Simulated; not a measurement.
# Bands by layer and vacuum level of monolayer HfNCl, part 3 of 3

Aim: the bands that angle-resolved photoemission would see on monolayer HfNCl, and the vacuum level.

DFT, PBEsol, plane-wave PAW, default files, scalar-relativistic (the session's first sound run).

So far, gap on the k-mesh (eV): step 2 (relaxing the atoms) 2.34; step 3 (layer-resolved bands, DOS and potential) 2.34.

**4. With spin–orbit coupling**

This step: DFT, PBEsol, plane-wave PAW, default files, with spin-orbit coupling.

Spin–orbit coupling splits and shifts levels of heavy atoms, so the bands are solved again with spinors.

Input file input.yaml:

```yaml
crystal:
  lattice:
    - [3.5645868965, -3.0e-10, 0.0]
    - [-1.782293448, 3.0870228065, 0.0]
    - [0.0, 0.0, 21.2052067751]
  atoms:
    - { symbol: Cl, position: [0.3333333333, 0.6666666667, 0.6446579535] }
    - { symbol: Hf, position: [0.6666666667, 0.3333333333, 0.5607575879] }
    - { symbol: "N", position: [0.0, 0.0, 0.5401408218] }
    - { symbol: "N", position: [0.6666666667, 0.3333333333, 0.4598591782] }
    - { symbol: Hf, position: [0.0, 0.0, 0.4392424121] }
    - { symbol: Cl, position: [0.3333333333, 0.6666666667, 0.3553420465] }
kpoints:
  mp_grid: { grid: [12, 12, 1] }
  band_path:
    path:
      - [0.3333333333333, 0.3333333333333, 0.0]
      - [0.0, 0.0, 0.0]
      - [0.5, 0.0, 0.0]
      - [0.3333333333333, 0.3333333333333, 0.0]
    npoints: 20
scf:
  occupations: { method: fermi_dirac, width: 0.02 }
  n_extra_bands: 16
hamiltonian:
  xc: pbesol
  pseudopotentials: { kind: paw_fr }
output:
  forces: true
  write_potential: true
  volumetric_format: []
  fatbands: true
magnetization:
  noncollinear: true
  spin_orbit: true
```

The run is started by

```
> dft run input.yaml --threads 4 --pin off --max-ram 8192MiB --backend cpu --events-out ev --progress --plain --runs-dir out
```

Numbers of over 12 decimals in the logs are rounded to 6 here.

What it wrote:

```text
[...]
non-collinear run that drives no moment, with spin-orbit: no starting moment large enough to seed its density (crystal.atoms[].spin), no starting occupations that ask for one, no magnetisation constraint and no magnetic field, so the semilocal B_xc is pinned to zero
Crystal: 6 atoms, lattice volume = 233.341 Å³
Basis set: ecut = 420 eV, 4493 PW (Γ), exchange–correlation on 48×48×288 points (8 copies of the dense FFT grid, shifted against one another)
Bands: 92, of which v1, the nominal top of the filled ones, is band 76 counted from 1 (75 counted from 0)
Symmetry: 12 space group operations + 12 with time reversal
[...]
k-points: 19 of 144
Projection manifold: j_resolved (fully-relativistic pseudo-atomic orbitals)
[...]
SCF iter   1: F=—  HF=-34129.373807 eV  |F-HF|=—  |Δ(HF+E_count)|=         —  Δρ=8.86e-2  dr2=2.62e1  dr2_m=0.00e0 (ungated)  ethr=3.10e-3  |M|=0.00e0 ∫|m|=0.00e0 μB  |m|>n=0.0e0 m-floor=0.0e0 τ_xc=0.0e0  β_m=0.30  ⟨swp⟩=7.2  Hψ=4446  notcnv=0  defer=14
[...]
spin=Noncollinear: Resta preconditioning applied to the charge; magnetization (m_x, m_y, m_z) channels mix plain (no charge-response kernel on spin).
SCF iter   2: F=—  HF=-34123.279180 eV  |F-HF|=—  |Δ(HF+E_count)|=    6.09e0  Δρ=2.96e-2  dr2=2.91e0  dr2_m=0.00e0 (ungated)  ethr=3.10e-3  |M|=0.00e0 ∫|m|=0.00e0 μB  |m|>n=0.0e0 m-floor=0.0e0 τ_xc=0.0e0  β_m=0.36  ⟨swp⟩=3.0  Hψ=1698  notcnv=0  defer=190
[...]
SCF iter  10: F=-34122.539546 eV  HF=-34122.539546 eV  |F-HF|=1.55e-8  |Δ(HF+E_count)|=   9.50e-8  Δρ=2.85e-6  dr2=2.97e-8  dr2_m=0.00e0 (ungated)  ethr=1.32e-10  |M|=0.00e0 ∫|m|=0.00e0 μB  |m|>n=0.0e0 m-floor=0.0e0 τ_xc=0.0e0  ⟨swp⟩=21.6  Hψ=9051  notcnv=0
SCF 1 converged in 10 iterations: F = -34122.539546 eV  dr2 = 2.97e-8
[...]
SCF converged after 10 iterations
Magnetization: |M| = 0.0000 μB,  M = (+0.0000, +0.0000, +0.0000) μB
Absolute magnetization: 0.0000 μB (∫|m|)
  site 0: m = (+0.0000, +0.0000, +0.0000) μB, |m| = 0.0000 μB  (R = 1.12 Å)
  site 1: m = (+0.0000, +0.0000, +0.0000) μB, |m| = 0.0000 μB  (R = 0.87 Å)
  site 2: m = (+0.0000, +0.0000, +0.0000) μB, |m| = 0.0000 μB  (R = 0.87 Å)
  site 3: m = (+0.0000, +0.0000, +0.0000) μB, |m| = 0.0000 μB  (R = 0.87 Å)
  site 4: m = (+0.0000, +0.0000, +0.0000) μB, |m| = 0.0000 μB  (R = 0.87 Å)
  site 5: m = (+0.0000, +0.0000, +0.0000) μB, |m| = 0.0000 μB  (R = 1.12 Å)
Free energy (F): -34122.539546 eV
[...]
Internal energy: -34122.539546 eV  (E = F + TS)
E sigma→0 (E₀):  -34122.539546 eV
Fermi energy:    2.012045 eV
[...]
--- Forces (eV/Å), atoms counted from 1 ---
  atom   1  Cl     0.00000000     0.00000000     0.05916247
  atom   2  Hf     0.00000000     0.00000000     0.01881133
  atom   3  N     -0.00000000    -0.00000000     0.01875608
  atom   4  N      0.00000000     0.00000000    -0.01875608
  atom   5  Hf    -0.00000000    -0.00000000    -0.01881133
  atom   6  Cl    -0.00000000    -0.00000000    -0.05916247
  max |Σ_I F_I| component: 9.25e-18 eV/Å
--- Band table (eV; the first three rows and the last of 19) ---
  k-point 0: bands = [... 72 lower, -0.3353, -0.3353, 0.8396, 0.8396, 4.2392, 4.2392, 4.3458, 4.3458, ... 12 higher]
  k-point 1: bands = [... 72 lower, -0.3870, -0.3870, 0.8371, 0.8371, 4.3142, 4.3142, 4.4069, 4.4069, ... 12 higher]
  k-point 2: bands = [... 72 lower, -0.4368, -0.4368, 0.7132, 0.7132, 4.4740, 4.4740, 4.5202, 4.5202, ... 12 higher]
  k-point 18: bands = [... 72 lower, -0.4361, -0.4361, 0.7519, 0.7519, 3.1610, 3.1610, 4.4646, 4.4646, ... 12 higher]
```

The job ended after 5.6 min (4 threads of Arm Neoverse N1, shared host; peak memory 2.1 GiB).

Numbers from this step:

```yaml
free_energy: -34122.5395 eV
fermi_energy: 2.012 eV
gap_on_the_k_mesh: 2.321 eV
gap_on_the_path: 2.317 eV
least_direct_gap_on_the_path: 2.409 eV
valence_top_on_path: 0.0046 eV
ionisation_potential_upper_face: 6.673 eV
upper_vacuum_level_less_the_lowest_empty_level_kohn_sham_affinity: 4.351 eV
ionisation_potential_lower_face: 6.673 eV
```

The electronic bands at the labelled points (eV, zero at the valence-band maximum; v1 is the highest filled band, c1 the lowest empty one):

```tsv
point	v4	v3	v2	v1	c1	c2
K	-1.28	-1.28	-0.09	-0.09	2.32	2.32
halfway	-1.38	-1.38	-0.41	-0.41	3.66	3.66
Γ	-1.18	-1.18	0.00	0.00	3.40	3.40
halfway	-1.28	-1.28	-0.34	-0.34	3.83	3.83
M	-0.64	-0.64	-0.49	-0.49	3.54	3.54
halfway	-0.74	-0.74	-0.30	-0.30	2.76	2.76
K	-1.28	-1.28	-0.09	-0.09	2.32	2.32
```

The two runs compared:

```tsv
quantity	this run	base run	difference
ionisation potential, upper face (eV)	6.6727	6.6777	-0.00500
upper vacuum level less the lowest empty level (Kohn–Sham affinity) (eV)	4.3513	4.3414	0.00990
gap on the k-mesh (eV)	2.3214	2.3363	-0.0149
```

On this path the gap is indirect, 2.32 eV, with the valence top between K and Γ and the conduction bottom at K. The least direct gap is 2.41 eV.

**5. Density and potential on the grid**

This step: DFT, PBEsol, plane-wave PAW, default files, scalar-relativistic.

The density, the localisation function and the potential are written on the grid, to look at the bonding.

input.yaml, as its differences from that of step 4:

```diff
@@ -14,22 +14,13 @@
   mp_grid: { grid: [12, 12, 1] }
-  band_path:
-    path:
-      - [0.3333333333333, 0.3333333333333, 0.0]
-      - [0.0, 0.0, 0.0]
-      - [0.5, 0.0, 0.0]
-      - [0.3333333333333, 0.3333333333333, 0.0]
-    npoints: 20
 scf:
   occupations: { method: fermi_dirac, width: 0.02 }
-  n_extra_bands: 16
+  n_extra_bands: 8
 hamiltonian:
   xc: pbesol
-  pseudopotentials: { kind: paw_fr }
+  pseudopotentials: { kind: paw }
 output:
   forces: true
+  write_density: true
   write_potential: true
-  volumetric_format: []
-  fatbands: true
-magnetization:
-  noncollinear: true
-  spin_orbit: true
+  elf: true
+  volumetric_format: npy
```

What it wrote:

```text
[...]
Crystal: 6 atoms, lattice volume = 233.341 Å³
Basis set: ecut = 420 eV, 4493 PW (Γ), exchange–correlation on 48×48×288 points (8 copies of the dense FFT grid, shifted against one another)
Bands: 46, of which v1, the nominal top of the filled ones, is band 38 counted from 1 (37 counted from 0)
Symmetry: 12 space group operations
[...]
k-points: 19 of 144
[...]
SCF iter   1: F=—  HF=-34086.153776 eV  |F-HF|=—  |Δ(HF+E_count)|=         —  Δρ=6.27e-3  dr2=2.14e-1  ethr=1.77e-3  ⟨swp⟩=7.8  Hψ=3881  notcnv=0
[...]
SCF iter   8: F=-34086.109633 eV  HF=-34086.109633 eV  |F-HF|=2.25e-8  |Δ(HF+E_count)|=   7.62e-7  Δρ=3.00e-6  dr2=1.86e-8  ethr=1.32e-10  ⟨swp⟩=19.9  Hψ=8415  notcnv=0
SCF 1 converged in 8 iterations: F = -34086.109633 eV  dr2 = 1.86e-8
[...]
SCF converged after 8 iterations
Free energy (F): -34086.109633 eV
[...]
Internal energy: -34086.109633 eV  (E = F + TS)
E sigma→0 (E₀):  -34086.109633 eV
Fermi energy:    2.015601 eV
[...]
--- Forces (eV/Å), atoms counted from 1 ---
  atom   1  Cl     0.00000000     0.00000000     0.06576641
  atom   2  Hf    -0.00000000     0.00000000     0.04169623
  atom   3  N     -0.00000000    -0.00000000     0.01403097
  atom   4  N      0.00000000     0.00000000    -0.01403097
  atom   5  Hf    -0.00000000    -0.00000000    -0.04169623
  atom   6  Cl    -0.00000000    -0.00000000    -0.06576641
  max |Σ_I F_I| component: 8.79e-17 eV/Å
--- Band table (eV; the first three rows and the last of 19) ---
  k-point 0: bands = [... 34 lower, -0.4700, -0.4068, -0.4068, 0.8356, 4.2961, 4.2961, 4.7160, 5.4961, ... 4 higher]
  k-point 1: bands = [... 34 lower, -0.5961, -0.5855, -0.3967, 0.8334, 4.3568, 4.3696, 4.7692, 5.5622, ... 4 higher]
  k-point 2: bands = [... 34 lower, -0.8301, -0.8044, -0.4408, 0.7095, 4.4913, 4.5068, 5.0490, 5.7330, ... 4 higher]
  k-point 18: bands = [... 34 lower, -1.3594, -0.4536, -0.4536, 0.7434, 3.1718, 4.4390, 6.2818, 6.2818, ... 4 higher]
```

The job ended after 7.2 s (4 threads; peak memory 0.71 GiB; 27 s of CPU time).

Numbers from this step:

```
free energy                                                         : -34086.1096 eV
Fermi energy                                                        : 2.016 eV
gap on the k-mesh                                                   : 2.336 eV
ionisation potential, upper face                                    : 6.678 eV
upper vacuum level less the lowest empty level (Kohn–Sham affinity) : 4.341 eV
ionisation potential, lower face                                    : 6.678 eV
```

ELF in the ca plane at fractional y = 0.000, with atoms of N and Hf within 0.2 Å of it. It is the smooth field of the valence electrons, not physical close to the nuclei.

Ten even steps from '0' (0.00) to '9' (0.84), each cell a mean:
```
00000000015999836956972000000000000000000000
00000123211577414899741122110000000000000000
00002467741122212343211477642000000000000000
00014789872135652011112799874100000000000000
00024789973147762002213899974200000000000000
00013688862113431111102688863100000000000000
00001245521244213677421244421000000000000000
00000001113899625989961000000000000000000000
00000000016999947824982000000000000000000000
```
Columns run along c (16.0 Å, from fractional 0.23 to 0.98 of the cell), rows up along a (3.6 Å). Atoms in or near the plane, at fractional coordinates: N at (0.54, 0.00), Hf at (0.44, 0.00).

Valence density in the ca plane at fractional y = 0.000, with atoms of N and Hf within 0.2 Å of it. It is the smooth field of the valence electrons, not physical close to the nuclei.

Ten steps, logarithmic in the rise over the least value, from '0' (0 e/Å³) to '9' (28 e/Å³), each cell a mean:
```
00000000000000000000003799732455410000000000
00000000000000000000001466411233210000000000
00000000000000000001111122111111110111000000
00000000000000000011111111110011111111100000
00000000000000000011211111110011211122100000
00000000000000000011111111111111111111100000
00000000000000000000111233211122210000000000
00000000000000000000002578622344310000000000
00000000000000000000003799743455420000000000
```
Columns run along c (16.0 Å, from fractional 0.02 to 0.77 of the cell), rows up along a (3.6 Å). Atoms in or near the plane, at fractional coordinates: N at (0.54, 0.00), Hf at (0.44, 0.00).

Electrostatic potential energy in the ca plane at fractional y = 0.000, with atoms of N and Hf within 0.2 Å of it. With pseudopotentials it is smooth inside the atoms' cores, unlike the true potential.

Ten even steps from '0' (-38 eV) to '9' (8 eV), each cell a mean:
```
99999999999999999974000047300599999999999999
99999999999999999986311368866899999999999999
99999999999999999988766788887788999999999999
99999999999999998889888899876678888999999999
99999999999999998889998999876678888999999999
99999999999999999888888889877778889999999999
99999999999999999987544578888889999999999999
99999999999999999985100158522799999999999999
99999999999999999974000047200499999999999999
```
Columns run along c (16.0 Å, from fractional 0.07 to 0.83 of the cell; values clipped at the 3rd and 97th percentile), rows up along a (3.6 Å). Atoms in or near the plane, at fractional coordinates: N at (0.54, 0.00), Hf at (0.44, 0.00).

**6. Spin texture**

This step: DFT, PBEsol, plane-wave PAW, default files, with spin-orbit coupling.

Spinor states on a small grid round the zone centre. With an inversion centre and no moments every level is a pair of opposite spins, so no net spin is expected.

input.yaml, as its differences from that of step 5:

```diff
@@ -14,13 +14,27 @@
   mp_grid: { grid: [12, 12, 1] }
+  band_path:
+    path:
+      - [-0.0850982, -0.0311481, 0.0]
+      - [-0.0638237, -0.0417854, 0.0]
+      - [-0.0425491, -0.0524227, 0.0]
+      - [-0.0212746, -0.06306, 0.0]
+      - [0.0, -0.0736972, 0.0]
+      - [0.0212746, -0.0843345, 0.0]
+      # [... 73 more points ...]
+      - [0.0638237, 0.0417854, 0.0]
+      - [0.0850982, 0.0311481, 0.0]
+    npoints: 1
 scf:
   occupations: { method: fermi_dirac, width: 0.02 }
-  n_extra_bands: 8
+  n_extra_bands: 16
 hamiltonian:
   xc: pbesol
-  pseudopotentials: { kind: paw }
+  pseudopotentials: { kind: paw_fr }
 output:
   forces: true
-  write_density: true
   write_potential: true
-  elf: true
-  volumetric_format: npy
+  volumetric_format: []
+  fatbands: true
+magnetization:
+  noncollinear: true
+  spin_orbit: true
```

What it wrote:

```text
[...]
Crystal: 6 atoms, lattice volume = 233.341 Å³
Basis set: ecut = 420 eV, 4493 PW (Γ), exchange–correlation on 48×48×288 points (8 copies of the dense FFT grid, shifted against one another)
Bands: 92, of which v1, the nominal top of the filled ones, is band 76 counted from 1 (75 counted from 0)
Symmetry: 12 space group operations + 12 with time reversal
[...]
k-points: 19 of 144
Projection manifold: j_resolved (fully-relativistic pseudo-atomic orbitals)
[...]
SCF iter   1: F=—  HF=-34129.373807 eV  |F-HF|=—  |Δ(HF+E_count)|=         —  Δρ=8.86e-2  dr2=2.62e1  dr2_m=0.00e0 (ungated)  ethr=3.10e-3  |M|=0.00e0 ∫|m|=0.00e0 μB  |m|>n=0.0e0 m-floor=0.0e0 τ_xc=0.0e0  β_m=0.30  ⟨swp⟩=7.2  Hψ=4446  notcnv=0  defer=14
[...]
SCF iter  10: F=-34122.539546 eV  HF=-34122.539546 eV  |F-HF|=1.55e-8  |Δ(HF+E_count)|=   9.50e-8  Δρ=2.85e-6  dr2=2.97e-8  dr2_m=0.00e0 (ungated)  ethr=1.32e-10  |M|=0.00e0 ∫|m|=0.00e0 μB  |m|>n=0.0e0 m-floor=0.0e0 τ_xc=0.0e0  ⟨swp⟩=21.6  Hψ=9051  notcnv=0
SCF 1 converged in 10 iterations: F = -34122.539546 eV  dr2 = 2.97e-8
[...]
SCF converged after 10 iterations
Magnetization: |M| = 0.0000 μB,  M = (+0.0000, +0.0000, +0.0000) μB
Absolute magnetization: 0.0000 μB (∫|m|)
  site 0: m = (+0.0000, +0.0000, +0.0000) μB, |m| = 0.0000 μB  (R = 1.12 Å)
  site 1: m = (+0.0000, +0.0000, +0.0000) μB, |m| = 0.0000 μB  (R = 0.87 Å)
  site 2: m = (+0.0000, +0.0000, +0.0000) μB, |m| = 0.0000 μB  (R = 0.87 Å)
  site 3: m = (+0.0000, +0.0000, +0.0000) μB, |m| = 0.0000 μB  (R = 0.87 Å)
  site 4: m = (+0.0000, +0.0000, +0.0000) μB, |m| = 0.0000 μB  (R = 0.87 Å)
  site 5: m = (+0.0000, +0.0000, +0.0000) μB, |m| = 0.0000 μB  (R = 1.12 Å)
Free energy (F): -34122.539546 eV
[...]
Internal energy: -34122.539546 eV  (E = F + TS)
E sigma→0 (E₀):  -34122.539546 eV
Fermi energy:    2.012045 eV
[...]
--- Forces (eV/Å), atoms counted from 1 ---
  atom   1  Cl     0.00000000     0.00000000     0.05916247
  atom   2  Hf     0.00000000     0.00000000     0.01881133
  atom   3  N     -0.00000000    -0.00000000     0.01875608
  atom   4  N      0.00000000     0.00000000    -0.01875608
  atom   5  Hf    -0.00000000    -0.00000000    -0.01881133
  atom   6  Cl    -0.00000000    -0.00000000    -0.05916247
  max |Σ_I F_I| component: 9.25e-18 eV/Å
--- Band table (eV; the first three rows and the last of 19) ---
  k-point 0: bands = [... 72 lower, -0.3353, -0.3353, 0.8396, 0.8396, 4.2392, 4.2392, 4.3458, 4.3458, ... 12 higher]
  k-point 1: bands = [... 72 lower, -0.3870, -0.3870, 0.8371, 0.8371, 4.3142, 4.3142, 4.4069, 4.4069, ... 12 higher]
  k-point 2: bands = [... 72 lower, -0.4368, -0.4368, 0.7132, 0.7132, 4.4740, 4.4740, 4.5202, 4.5202, ... 12 higher]
  k-point 18: bands = [... 72 lower, -0.4361, -0.4361, 0.7519, 0.7519, 3.1610, 3.1610, 4.4646, 4.4646, ... 12 higher]
```

Run time: 5.9 min. Hardware: 4 threads; peak memory 2.3 GiB; 23 min of CPU time.

This step gave:

| Property | Result |
| --- | --- |
| free energy | -34122.5395 eV |
| Fermi energy | 2.012 eV |
| gap on the k-mesh | 2.321 eV |
| ionisation potential, upper face | 6.673 eV |
| upper vacuum level less the lowest empty level (Kohn–Sham affinity) | 4.351 eV |
| ionisation potential, lower face | 6.673 eV |

The spin that the program lists for each member of a degenerate pair is arbitrary, and the pair's sum vanishes, so no texture is drawn.

**7. Outcome**

| Quantity | Value |
| --- | --- |
| ionisation potential | 6.68 eV |
| electron affinity (Kohn–Sham) | 4.34 eV |
| Hf 5d centre of the filled part above −10 eV, from the plotted curve, layer 3 | -3.04 eV |

**Reading.** The valence top of monolayer HfNCl lies 6.68 eV below the vacuum and the lowest empty level 4.34 eV without spin–orbit coupling (6.67 and 4.35 eV with it). The gap on the path is indirect, from a point between K and Γ to K; with spin–orbit coupling it is indirect, from a point between K and Γ to K, 2.32 eV. At 21.2 eV the valence spectrum has its highest listed peaks within 9.15 eV at 0.5 eV (N 2p), 1.6 eV (mixed, Cl 3p leading), 3.3 eV (mixed, Cl 3p leading) and 3.8 eV (mixed, Cl 3p leading). At 1486.7 eV the valence spectrum has its highest listed peak within 13 eV at 10.7 eV (Hf 4f). The shell named is the one with most of the intensity, cross sections included, not always the one with most states there. In the main run, from 1486.7 eV towards hard X-rays the Cl 3s share grows by 15 points, as its cross section falls more slowly with photon energy than those of the shells it gains on. With spin-orbit coupling on, the ionisation potential stays within 0.02 eV. The structure comes from a computed Materials Project entry, not from a measurement. The in-plane lattice is the parent's, not this functional's own, and band edges are sensitive to such strain. Semilocal functionals put filled localised shells such as Hf 4f too near the top of the filled states. The affinity uses the Kohn–Sham gap, which is too small, so the true affinity is lower and the true ionisation potential usually higher.

[Logs are printed without paths, hosts, clocks, repeated set-up lines and the standing remarks that a program may print on its own settings, such as how far it seeks lower states.]

[Hosts, paths, dates, database ids (printed as entryN), source tags and the programs' standing remarks are cut or masked in the printed files.]

[Maps of the electrostatic potential energy from the program leave out the sawtooth potential of an applied field or a dipole correction, so their vacuum need not be flat; work functions include it.]
